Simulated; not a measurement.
**ZrO2: band edges, effective masses and transport**

How do electrons and holes move in ZrO2? Find the band edges, their curvature and the transport coefficients against doping.

Method: DFT PBEsol, scalar-relativistic, plane waves, PAW; PAW set soft_1.

**1. The starting structure**

Symmetry: I4_1/amd, No. 141, tetragonal system. The conventional cell has a = 4.015 Å, b = 4.015 Å, c = 10.692 Å, α = 90.00°, β = 90.00°, γ = 90.00°. Nearest to Zr lie 6 O at 2.07 to 2.16 Å. O has 3 Zr at 2.07 to 2.16 Å nearest. Farther neighbours and most contacts between anions are not listed.

**2. A first look on a coarse mesh**

A cheap first run: it tells metal from semiconductor and sets the mesh and the occupations of what follows.

Input file input.yaml:

```yaml
crystal:
  lattice:
    - [-2.0076021864, 2.0076021864, 5.3458867283]
    - [2.0076021864, -2.0076021864, 5.3458867283]
    - [2.0076021864, 2.0076021864, -5.3458867283]
  atoms:
    - { symbol: Zr, position: [0.0, 0.0, 0.0] }
    - { symbol: Zr, position: [0.75, 0.25, 0.5] }
    - { symbol: O, position: [0.79839247, 0.79839247, 0.0] }
    - { symbol: O, position: [0.20160753, 0.20160753, 0.0] }
    - { symbol: O, position: [0.95160753, 0.45160753, 0.5] }
    - { symbol: O, position: [0.54839247, 0.04839247, 0.5] }
kpoints:
  mp_grid: { grid: [6, 6, 6] }
hamiltonian:
  xc: pbesol
  pseudopotentials: { kind: paw, paw: { folder: soft_1 }, xc_functional: pbe }
scf:
  occupations: { method: gaussian, width: 0.1 }
output:
  forces: true
  stress: true
  eigenvalues: true
basis:
  ecutwfc: 600.0
```

On the command line:

```
$ dft run input.yaml --threads 4 --pin off --max-ram 16384MiB --backend cpu --events-out ev --progress --plain --runs-dir out
```

Numbers of over 12 decimals in the logs are rounded to 6 here.

The program printed:

```text
basis.fft_grid_basis auto: the FFT boxes are laid along the combinations [[1, 0, 1], [0, 1, 1], [0, 0, 1]] of the cell's own vectors, 4.015, 4.015 and 6.053 Å long. The dense box has 36×36×50 points. Along the cell's own vectors, as sized, it would have 50×50×50, 1.93 times as many. Of the 16 symmetry operations that the crystal satisfies within crystal.symmetry.tolerance (time reversal apart; of a slab, those that k [...]
Engine: dft, x86_64-unknown-linux-gnu
Pseudopotentials: kind: paw
Pseudopotential: Zr, paw, valence charge 12, recommended cutoff 420 eV (normal), soft_1/Zr.paw
Pseudopotential: O, paw, valence charge 6, recommended cutoff 420 eV (normal), soft_1/O.paw
Functional definition: PBEsol
  exchange = pbesol_x
  correlation = pbesol_c
Crystal: 6 atoms, lattice volume = 86.186 Å³
Basis set: ecut = 600 eV, 2841 PW (Γ), FFT grids on a1+a3, a2+a3, a3, exchange–correlation on 72×72×100 points (8 copies of the dense FFT grid, shifted against one another)
Bands: 30, of which v1, the nominal top of the filled ones, is band 24 counted from 1 (23 counted from 0)
Symmetry: 16 space group operations
Space group: I41/amd (ITA 141), of the structure as read, at distance tolerance 4.4e-5 Å
k-points: 30 of 216
Non-local potential: Zr, projectors of the file, l = 0: 3, l = 1: 2, l = 2: 2, l = 3: 1
Non-local potential: O, projectors of the file, l = 0: 2, l = 1: 2, l = 2: 1
PAW form: soft (Blöchl's): semilocal exchange-correlation on the pseudo side does not see the compensation charge
PAW frozen core: Zr, regenerated for the run's functional, and the local potential with it (the file was generated under x = pbe(κ = 0.804, μ = 0.219515), c = pbe(β = 0.066725))
PAW frozen core: O, regenerated for the run's functional, and the local potential with it (the file was generated under x = pbe(κ = 0.804, μ = 0.219515), c = pbe(β = 0.066725))
PAW one-centre angular grid: Zr, 590 points (default); XC on 64 Gauss nodes
PAW one-centre angular grid: O, 110 points (default); XC on 64 Gauss nodes
Initial density: superposition of atomic densities (chi_scale 0.1, normalization cell, long waves kept (reshape's long-wave potential 0.00 eV rms))
Initial wavefunctions: pseudopotential atomic-orbital guess
Functional: x = pbesol(κ = 0.804, μ = 0.123457), c = pbesol(β = 0.046)
SCF iter   1: F=—  HF=-10511.807744 eV  |F-HF|=—  |Δ(HF+E_count)|=         —  Δρ=4.98e-2  dr2=2.44e0  ethr=3.10e-3  ⟨swp⟩=5.6  Hψ=3729  notcnv=0
preconditioner: auto → Resta (q_TF=auto, 2.475 Å⁻¹)  ε∞=3.6  [insulator: Δε(μ)=3.756 eV  Ē_g=16.516 eV  σ=0.100 eV  W_gap=1.00  n_scr=24 (ndim 8)  ℏωp=26.5 eV  f_vac=0.000  D(μ)=0.00/eV (n_scr^D=0)  ε∞_Penn≈3.6]
SCF iter   2: F=—  HF=-10511.445162 eV  |F-HF|=—  |Δ(HF+E_count)|=   3.63e-1  Δρ=2.95e-2  dr2=7.94e-1  ethr=3.10e-3  ⟨swp⟩=3.0  Hψ=1727  notcnv=0  defer=53
SCF iter   3: F=—  HF=-10511.348493 eV  |F-HF|=—  |Δ(HF+E_count)|=   9.67e-2  Δρ=1.75e-2  dr2=2.78e-1  ethr=1.65e-3  ⟨swp⟩=2.3  Hψ=1355  notcnv=0  defer=53
SCF iter   4: F=—  HF=-10511.293912 eV  |F-HF|=—  |Δ(HF+E_count)|=   5.46e-2  Δρ=3.62e-3  dr2=9.58e-3  ethr=5.80e-4  ⟨swp⟩=2.0  Hψ=1602  notcnv=0  defer=52
SCF iter   5: F=—  HF=-10511.302594 eV  |F-HF|=—  |Δ(HF+E_count)|=   8.68e-3  Δρ=6.04e-4  dr2=4.55e-4  ethr=2.00e-5  ⟨swp⟩=2.3  Hψ=1379  notcnv=0  defer=22
automatic band count: iteration 5 solves 29 bands in place of 30: the levels show a gap, and the empty bands left out lie too high to hold charge; the band table lists the bands solved (type scf.n_extra_bands for more)
SCF iter   6: F=—  HF=-10511.303367 eV  |F-HF|=—  |Δ(HF+E_count)|=   7.73e-4  Δρ=1.35e-4  dr2=1.15e-5  ethr=9.49e-7  ⟨swp⟩=2.2  Hψ=1364  notcnv=0  defer=22
SCF iter   7: F=—  HF=-10511.303395 eV  |F-HF|=—  |Δ(HF+E_count)|=   2.82e-5  Δρ=2.31e-5  dr2=3.42e-7  ethr=2.40e-8  ⟨swp⟩=2.1  Hψ=1555  notcnv=0  defer=22
SCF iter   8: F=-10511.303396 eV  HF=-10511.303396 eV  |F-HF|=1.43e-8  |Δ(HF+E_count)|=   9.56e-7  Δρ=3.84e-6  dr2=1.19e-8  ethr=2.08e-10  ⟨swp⟩=9.9  Hψ=4242  notcnv=0
SCF 1 converged in 8 iterations: F = -10511.303396 eV  dr2 = 1.19e-8
  greatest PAW one-centre occupation: 0.996 electrons in one spin orbital (limit 2), on the Zr atom at site 1 (counted from 0), in its partial waves of l = 0
SCF converged after 8 iterations
Free energy (F): -10511.303396 eV
Harris-Foulkes:  -10511.303396 eV  (|F-HF|=1.43e-8)
Internal energy: -10511.303396 eV  (E = F + TS)
E sigma→0 (E₀):  -10511.303396 eV
Fermi energy:    8.641378 eV
--- Per-component energies (eV) ---
  E_band       = -334.856159
  E_kinetic    = 1304.876981
  E_local      = -3242.094277  (includes V_loc(G=0)·N_el)
  E_nonlocal   = 357.726752
  E_hartree    = 1168.041556
  E_xc         = -591.527304
  E_vxc        = -729.334576  (∫ρ·V_xc dr)
  E_paw        = -6446.007954  (= ΣΔE_a)
  E_vpaw       = -362.115895  (= ΣTr[D̂ρ^β])
  E_aug_tail   = 0.000759  (compensation charges beyond the density's cutoff)
  E_ewald      = -3062.792502
  E_core_change = 0.472594  (= ΣΔE_core)
  E_smearing   = -0.000000  (= −TS)
  E_closure    = -0.000000  (closes the sum)
  Σ components = -10511.303396   (vs F -10511.303396, Δ=0.00e0)
--- Forces (eV/Å), atoms counted from 1 ---
  atom   1  Zr     0.00000000     0.00000000     0.00000000
  atom   2  Zr    -0.00000000     0.00000000     0.00000000
  atom   3  O      0.00000000    -0.00000000     0.07866627
  atom   4  O      0.00000000    -0.00000000    -0.07866627
  atom   5  O      0.00000000    -0.00000000    -0.07866627
  atom   6  O      0.00000000    -0.00000000     0.07866627
  max |Σ_I F_I| component: 2.78e-17 eV/Å
--- Stress (GPa, compression-positive) ---
       -2.225870       0.000000       0.000000
        0.000000      -2.225870       0.000000
        0.000000       0.000000      -2.599872
  P = ⅓ Tr σ = -2.3505 GPa (-23.505 kbar)
--- Band table (eV; the first three rows and the last of 30) ---
  k-point 0: bands = [... 20 lower, 6.4086, 6.4086, 6.4198, 6.4198, 10.5768, 11.6663, 12.2822, 13.0500, ... 1 higher]
  k-point 1: bands = [... 20 lower, 5.8016, 5.8892, 6.2533, 6.5973, 11.4979, 11.7617, 12.3320, 12.5720, ... 1 higher]
  k-point 2: bands = [... 20 lower, 5.3912, 6.2496, 6.2566, 6.6645, 11.6688, 11.9142, 12.3258, 12.3262, ... 1 higher]
  k-point 29: bands = [... 20 lower, 6.0905, 6.0905, 6.7041, 6.7041, 11.0767, 11.0767, 13.0080, 13.0080, ... 1 higher]
```

It took 7.8 s on 4 threads of Intel Xeon Platinum 8259CL at 2.50GHz (Skylake/Cascade Lake), shared host; peak memory 0.54 GiB; 16 s of CPU time.

In the SCF lines HF is the Harris–Foulkes energy and dr2 the Hartree energy of the density residual, in eV; the loop may stop once dr2 is under the threshold and the program's other checks hold. Hψ counts applications of the Hamiltonian.

This step gave:

```
free energy                         : -10511.3034 eV
pressure                            : -2.351 GPa
energy per atom                     : -1751.8839 eV
volume per atom                     : 14.36 Å³/atom
VBM k                               : -0.5, -0.5, -0.5
CBM k                               : 0, 0, 0
gap on the ground-state mesh        : 3.873 eV
direct gap on the ground-state mesh : 4.085 eV
```

Force by atom:

| atom | x (eV/Å) | y (eV/Å) | z (eV/Å) | size |
| --- | --- | --- | --- | --- |
| Zr1 | 0.0000 | 0.0000 | 0.0000 | 0.0000 |
| Zr2 | 0.0000 | 0.0000 | 0.0000 | 0.0000 |
| O3 | 0.0000 | 0.0000 | 0.0787 | 0.0787 |
| O4 | 0.0000 | 0.0000 | -0.0787 | 0.0787 |
| O5 | 0.0000 | 0.0000 | -0.0787 | 0.0787 |
| O6 | 0.0000 | 0.0000 | 0.0787 | 0.0787 |

The cell starts stretched (-2.4 GPa), and the mesh shows a gap of 3.87 eV.

**3. Relaxing the structure**

Gaps and masses hang on the geometry, which is therefore relaxed at this level first.

Changes to input.yaml since step 2:

```diff
@@ -13,3 +13,3 @@
 kpoints:
-  mp_grid: { grid: [6, 6, 6] }
+  mp_grid: { grid: [8, 8, 8] }
 hamiltonian:
@@ -18,3 +18,3 @@
 scf:
-  occupations: { method: gaussian, width: 0.1 }
+  occupations: { method: gaussian, width: 0.02 }
 output:
@@ -23,3 +23,12 @@
   eigenvalues: true
+  write_density: true
+  write_potential: true
+  elf: true
+  volumetric_format: npy
 basis:
   ecutwfc: 600.0
+relax:
+  adjacent_minimum: "off"
+  f_tol: 0.005
+  max_steps: 80
+  cell: { stress_tol: 0.05 }
```

The program printed:

```text
[...]
Crystal: 6 atoms, lattice volume = 86.186 Å³
Basis set: ecut = 600 eV, 2841 PW (Γ), exchange–correlation on 100×100×100 points (8 copies of the dense FFT grid, shifted against one another)
Bands: 30, of which v1, the nominal top of the filled ones, is band 24 counted from 1 (23 counted from 0)
Symmetry: 16 space group operations
[...]
k-points: 59 of 512
[...]
SCF iter   1: F=—  HF=-10511.807735 eV  |F-HF|=—  |Δ(HF+E_count)|=         —  Δρ=4.98e-2  dr2=2.44e0  ethr=3.10e-3  ⟨swp⟩=5.8  Hψ=7589  notcnv=0
[...]
SCF iter   8: F=-10511.303268 eV  HF=-10511.303268 eV  |F-HF|=1.48e-8  |Δ(HF+E_count)|=   7.79e-7  Δρ=3.56e-6  dr2=1.11e-8  ethr=2.08e-10  ⟨swp⟩=15.0  Hψ=13292  notcnv=0
SCF 1 converged in 8 iterations: F = -10511.303268 eV  dr2 = 1.11e-8
[...]
relax step   1: F+E_penalty+E_count = -10511.30326837 eV  Δ(F+E_penalty+E_count) = +0.000e0 eV  max|allowed force component| = 7.882e-2 eV/Å  Δτ_max = 0.0000 Å  P = -2.350 GPa  Ω = 86.186 Å³  (8 SCF iters, dr2 threshold 1.00e-7 eV, accepted)
Crystal: 6 atoms, lattice volume = 84.980 Å³
Basis set: ecut = 600 eV, 2797 PW (Γ), exchange–correlation on 100×100×100 points (8 copies of the dense FFT grid, shifted against one another)
[...]
iter 1 solved again at ethr=7.93e-6 eV; its pass at ethr=3.10e-3 eV (dr2=3.81e-3 eV) is discarded
[...]
SCF iter   5: F=-10511.311236 eV  HF=-10511.311235 eV  |F-HF|=9.86e-7  |Δ(HF+E_count)|=   1.29e-5  Δρ=2.22e-5  dr2=3.81e-7  ethr=1.25e-9  ⟨swp⟩=9.2  Hψ=14344  notcnv=0
SCF 2 converged in 5 iterations: F = -10511.311236 eV  dr2 = 3.81e-7
relax step   2: F+E_penalty+E_count = -10511.31123554 eV  Δ(F+E_penalty+E_count) = -7.967e-3 eV  max|allowed force component| = 6.025e-3 eV/Å  Δτ_max = 0.0020 Å  P = +0.369 GPa  Ω = 84.980 Å³  energy of the carried Pulay correction = +8.015e-5 eV  (5 SCF iters, dr2 threshold 6.00e-7 eV, accepted)
Crystal: 6 atoms, lattice volume = 85.152 Å³
[...]
SCF iter   4: F=-10511.311420 eV  HF=-10511.311420 eV  |F-HF|=1.13e-7  |Δ(HF+E_count)|=   7.56e-7  Δρ=1.38e-5  dr2=1.90e-7  ethr=9.77e-10  ⟨swp⟩=7.1  Hψ=12427  notcnv=0
SCF 3 converged in 4 iterations: F = -10511.311420 eV  dr2 = 1.90e-7
relax step   3: F+E_penalty+E_count = -10511.31142036 eV  Δ(F+E_penalty+E_count) = -1.848e-4 eV  max|allowed force component| = 5.974e-4 eV/Å  Δτ_max = 0.0007 Å  P = -0.011 GPa  Ω = 85.152 Å³  energy of the carried Pulay correction = +6.864e-5 eV  (4 SCF iters, dr2 threshold 4.69e-7 eV, accepted)
[...]
SCF iter   5: F=-10511.311352 eV  HF=-10511.311352 eV  |F-HF|=1.11e-10  |Δ(HF+E_count)|=   2.18e-9  Δρ=3.46e-7  dr2=5.40e-11  ethr=1.00e-12  ⟨swp⟩=5.0  Hψ=9551  notcnv=0
SCF 4 converged in 5 iterations: F = -10511.311352 eV  dr2 = 5.40e-11
relax step   4: F+E_penalty+E_count = -10511.31135186 eV  Δ(F+E_penalty+E_count) = +6.849e-5 eV  max|allowed force component| = 5.563e-4 eV/Å  Δτ_max = 0.0000 Å  P = -0.011 GPa  Ω = 85.152 Å³  stress off target by 2.26e-2 GPa  SCF on the basis re-selected at this cell (its energy is not comparable with the rows above)  (5 SCF iters)
basis re-selected at this cell: Δ(F+E_penalty+E_count) = +6.849e-5 eV, ΔP = -0.000 GPa vs the last step (what re-selecting the basis moved, of the pressure what is left beyond the Pulay correction that the steps carried, after the strain that the cell walked since its last selection, with what the two solves' SCF thresholds leave and, on support functions, any second-order correction that the steps lacked; it is no m [...]
SCF converged after 5 iterations
Free energy (F): -10511.311352 eV
[...]
Internal energy: -10511.311352 eV  (E = F + TS)
E sigma→0 (E₀):  -10511.311352 eV
Fermi energy:    8.807993 eV
[...]
--- Forces (eV/Å), atoms counted from 1 ---
  atom   1  Zr     0.00000000     0.00000000     0.00000000
  atom   2  Zr    -0.00000000    -0.00000000     0.00000000
  atom   3  O      0.00000000     0.00000000    -0.00055627
  atom   4  O      0.00000000    -0.00000000     0.00055627
  atom   5  O      0.00000000    -0.00000000     0.00055627
  atom   6  O      0.00000000    -0.00000000    -0.00055627
  max |Σ_I F_I| component: 1.08e-18 eV/Å
--- Stress (GPa, compression-positive) ---
       -0.022610       0.000000      -0.000000
        0.000000      -0.022610      -0.000000
        0.000000       0.000000       0.012970
  P = ⅓ Tr σ = -0.0108 GPa (-0.108 kbar)
--- Band table (eV; the first three rows and the last of 59) ---
  k-point 0: bands = [... 20 lower, 6.5512, 6.5512, 6.5825, 6.5825, 10.7597, 11.8725, 12.4624, 13.2891, ... 2 higher]
  k-point 1: bands = [... 20 lower, 6.2130, 6.2791, 6.3020, 6.6737, 11.3339, 11.9692, 12.8611, 12.9403, ... 2 higher]
  k-point 2: bands = [... 20 lower, 5.7609, 6.0823, 6.5444, 6.7717, 11.8866, 12.1809, 12.4907, 12.6152, ... 2 higher]
  k-point 58: bands = [... 20 lower, 6.2397, 6.2397, 6.8562, 6.8562, 11.2696, 11.2696, 13.2569, 13.2569, ... 2 higher]
--- Relaxed structure (3 steps of the walk, 3 accepted, 1 SCFs on fresh bases) ---
  F+E_penalty+E_count = -10511.31135186 eV   max|allowed force component| = 5.563e-4 eV/Å   (the final SCF, on the basis selected at the relaxed cell)
  cell:  # Å, volume = 85.1521 Å³
    - [-1.999300, 1.999300, 5.325735]
    - [1.999300, -1.999300, 5.325735]
    - [1.999300, 1.999300, -5.325735]
  atoms:
    - { symbol: Zr, position: [0, 0, 0] }
    - { symbol: Zr, position: [0.750000, 0.250000, 0.500000] }
    - { symbol: O, position: [0.798637, 0.798637, 0] }
    - { symbol: O, position: [0.201363, 0.201363, 0] }
    - { symbol: O, position: [0.951363, 0.451363, 0.5] }
    - { symbol: O, position: [0.548637, 0.048637, 0.5] }
```

Elapsed: 23 s, on 4 threads; peak memory 0.7 GiB.

The steps of the relaxation:

| step | energy less that of the first step (eV) | largest force component (eV/Å) | pressure (GPa) | volume (Å³) |
| --- | --- | --- | --- | --- |
| 1 | 0.0000 | 0.0788 | -2.35 | 86.19 |
| 2 | -0.0080 | 0.0060 | 0.37 | 84.98 |
| 3 | -0.0082 | 0.0006 | -0.01 | 85.15 |
| 4* | -0.0081 | 0.0006 | -0.01 | 85.15 |

Relaxation steps marked * repeat the geometry before them on a plane-wave basis chosen anew for their cell, so energy and pressure can jump there.

Forces are held to the 16 operations that the run works with; a distortion that breaks them can't arise in this run.

| conventional cell, symmetrised | before | after | change |
| --- | --- | --- | --- |
| a (Å) | 4.015 | 3.999 | -0.4 % |
| b (Å) | 4.015 | 3.999 | -0.4 % |
| c (Å) | 10.692 | 10.651 | -0.4 % |
| volume (Å³/atom) | 14.36 | 14.19 | -1.2 % |

Numbers from this step:

```yaml
free_energy: -10511.3114 eV
pressure: -0.01075 GPa
energy_per_atom: -1751.8852 eV
volume_per_atom: 14.19 Å³/atom
gap_on_the_ground_state_mesh: 3.903 eV
direct_gap_on_the_ground_state_mesh: 4.122 eV
```

Electrostatic potential energy in the ac plane of the conventional cell at fractional y = 0.000, with atoms of Zr and O within 0.2 Å of it. With pseudopotentials it is smooth inside the atoms' cores, unlike the true potential.

Ten even steps from '_' (-49 eV) to '@' (14 eV), each cell a mean:
```
____::**##==::::--**##==..__
--==**%%%%++::::--**%%##++--
##%%%%@@@@%%****##%%@@%%%%%%
==++%%@@%%##****##%%%%%%##++
..--**%%**--....::==####==::
--==####--________..++##**--
%%@@%%##==..______::**%%@@%%
@@@@@@%%##++----==**%%%%@@@@
@@@@@@@@@@%%%%##%%%%@@@@@@@@
@@@@@@@@@@##++==++%%@@@@@@@@
@@@@@@@@%%==::..--**@@@@@@@@
@@@@@@@@@@**----==##@@@@@@@@
@@@@@@@@@@@@@@%%@@@@@@@@@@@@
@@@@@@@@@@@@@@@@@@@@@@@@@@@@
@@@@@@@@@@@@@@@@@@@@@@@@@@@@
@@@@@@@@@@@@@@@@@@@@@@@@@@@@
@@@@@@@@@@@@@@@@@@@@@@@@@@@@
**##@@@@@@@@@@@@@@@@@@@@%%##
::--**@@@@@@@@@@@@@@@@%%++::
::--##@@@@@@@@@@@@@@@@%%++::
**##@@@@@@@@@@@@@@@@@@@@%%**
**##%%%%@@@@@@@@@@@@@@%%##**
..::==##%%@@@@@@@@@@%%**--..
____..++%%%%##**##%%##--____
```
Columns run along a (4.0 Å; values clipped at the 3rd and 97th percentile), rows up along c (10.7 Å), edges of the conventional cell, whose origin can differ from the input's. Atoms in or near the plane, at fractional coordinates: Zr at (0.00, 0.00), Zr at (0.50, 0.75), O at (0.00, 0.80), O at (0.00, 0.20), O at (0.50, 0.95), O at (0.50, 0.55).

Valence density in the ac plane of the conventional cell at fractional y = 0.000, with atoms of Zr and O within 0.2 Å of it. It is the smooth field of the valence electrons, not physical close to the nuclei.

Ten even steps from '0' (0.0 e/Å³) to '9' (7.6 e/Å³), each cell a mean:
```
54211378520135
21001368520012
00000112100000
42100001000013
96200233310138
63101455531125
00001355420000
00000122100000
00000000000000
00000134210000
00000389620000
00000246310000
00000000000000
00000000000000
00000000000000
00000000000000
00000000000000
21000000000001
85100000000037
85100000000026
21000000000001
10000000000000
33100000000023
55310112100145
```
Columns run along a (4.0 Å), rows up along c (10.7 Å), edges of the conventional cell, whose origin can differ from the input's. Atoms in or near the plane, at fractional coordinates: Zr at (0.00, 0.00), Zr at (0.50, 0.75), O at (0.00, 0.80), O at (0.00, 0.20), O at (0.50, 0.95), O at (0.50, 0.55).

ELF in the ac plane of the conventional cell at fractional y = 0.000, with atoms of Zr and O within 0.2 Å of it. It is the smooth field of the valence electrons, not physical close to the nuclei.

Values, 24 rows by 14 columns, each cell a mean:
```
0.51 0.66 0.65 0.32 0.53 0.77 0.65 0.54 0.73 0.74 0.35 0.45 0.70 0.61
0.61 0.51 0.30 0.20 0.59 0.78 0.65 0.54 0.72 0.75 0.39 0.19 0.39 0.56
0.42 0.36 0.22 0.13 0.33 0.58 0.68 0.68 0.65 0.50 0.22 0.16 0.28 0.40
0.73 0.75 0.64 0.29 0.12 0.22 0.34 0.39 0.29 0.17 0.15 0.47 0.71 0.73
0.44 0.70 0.76 0.39 0.28 0.55 0.67 0.67 0.65 0.44 0.23 0.59 0.78 0.59
0.67 0.77 0.68 0.31 0.53 0.72 0.49 0.34 0.62 0.71 0.36 0.45 0.77 0.74
0.75 0.66 0.39 0.18 0.57 0.78 0.63 0.51 0.71 0.74 0.36 0.21 0.53 0.72
0.38 0.28 0.12 0.07 0.25 0.49 0.60 0.60 0.57 0.41 0.14 0.07 0.17 0.33
0.05 0.05 0.05 0.13 0.24 0.34 0.40 0.43 0.38 0.31 0.19 0.08 0.04 0.05
0.01 0.04 0.16 0.44 0.67 0.76 0.75 0.72 0.77 0.74 0.59 0.31 0.09 0.02
0.01 0.04 0.22 0.55 0.76 0.78 0.58 0.45 0.69 0.80 0.69 0.41 0.12 0.02
0.01 0.02 0.14 0.45 0.71 0.79 0.73 0.67 0.77 0.78 0.62 0.30 0.08 0.01
0.01 0.01 0.05 0.20 0.47 0.65 0.74 0.75 0.71 0.59 0.36 0.12 0.03 0.01
0.01 0.01 0.01 0.05 0.15 0.27 0.36 0.38 0.33 0.23 0.10 0.03 0.01 0.01
0.01 0.01 0.01 0.01 0.02 0.04 0.05 0.06 0.05 0.03 0.01 0.01 0.01 0.01
0.14 0.11 0.07 0.03 0.01 0.01 0.01 0.01 0.01 0.01 0.02 0.05 0.09 0.13
0.55 0.50 0.37 0.17 0.05 0.01 0.01 0.01 0.01 0.02 0.09 0.26 0.43 0.53
0.79 0.77 0.69 0.47 0.18 0.04 0.01 0.01 0.02 0.08 0.30 0.58 0.74 0.78
0.54 0.73 0.79 0.67 0.36 0.10 0.01 0.01 0.03 0.18 0.51 0.74 0.79 0.64
0.53 0.72 0.79 0.68 0.40 0.12 0.02 0.01 0.04 0.22 0.54 0.75 0.79 0.65
0.70 0.68 0.62 0.45 0.23 0.07 0.02 0.01 0.03 0.11 0.32 0.53 0.65 0.69
0.37 0.34 0.22 0.11 0.05 0.06 0.11 0.14 0.09 0.05 0.07 0.16 0.27 0.37
0.70 0.71 0.59 0.22 0.11 0.30 0.50 0.55 0.43 0.19 0.10 0.40 0.66 0.70
0.32 0.65 0.76 0.39 0.29 0.64 0.79 0.79 0.76 0.51 0.22 0.59 0.76 0.50
```
Columns run along a (4.0 Å), rows up along c (10.7 Å), edges of the conventional cell, whose origin can differ from the input's. Atoms in or near the plane, at fractional coordinates: Zr at (0.00, 0.00), Zr at (0.50, 0.75), O at (0.00, 0.80), O at (0.00, 0.20), O at (0.50, 0.95), O at (0.50, 0.55).

(Continued in part 2 of 3.)

[Launcher and loader lines and one remark on files are left out of these logs.]

[Logs are printed without paths, hosts, clocks, repeated set-up lines and the standing remarks that a program may print on its own settings, such as how far it seeks lower states.]

[Hosts, paths, dates, database ids (printed as entryN), source tags and the programs' standing remarks are cut or masked in the printed files.]
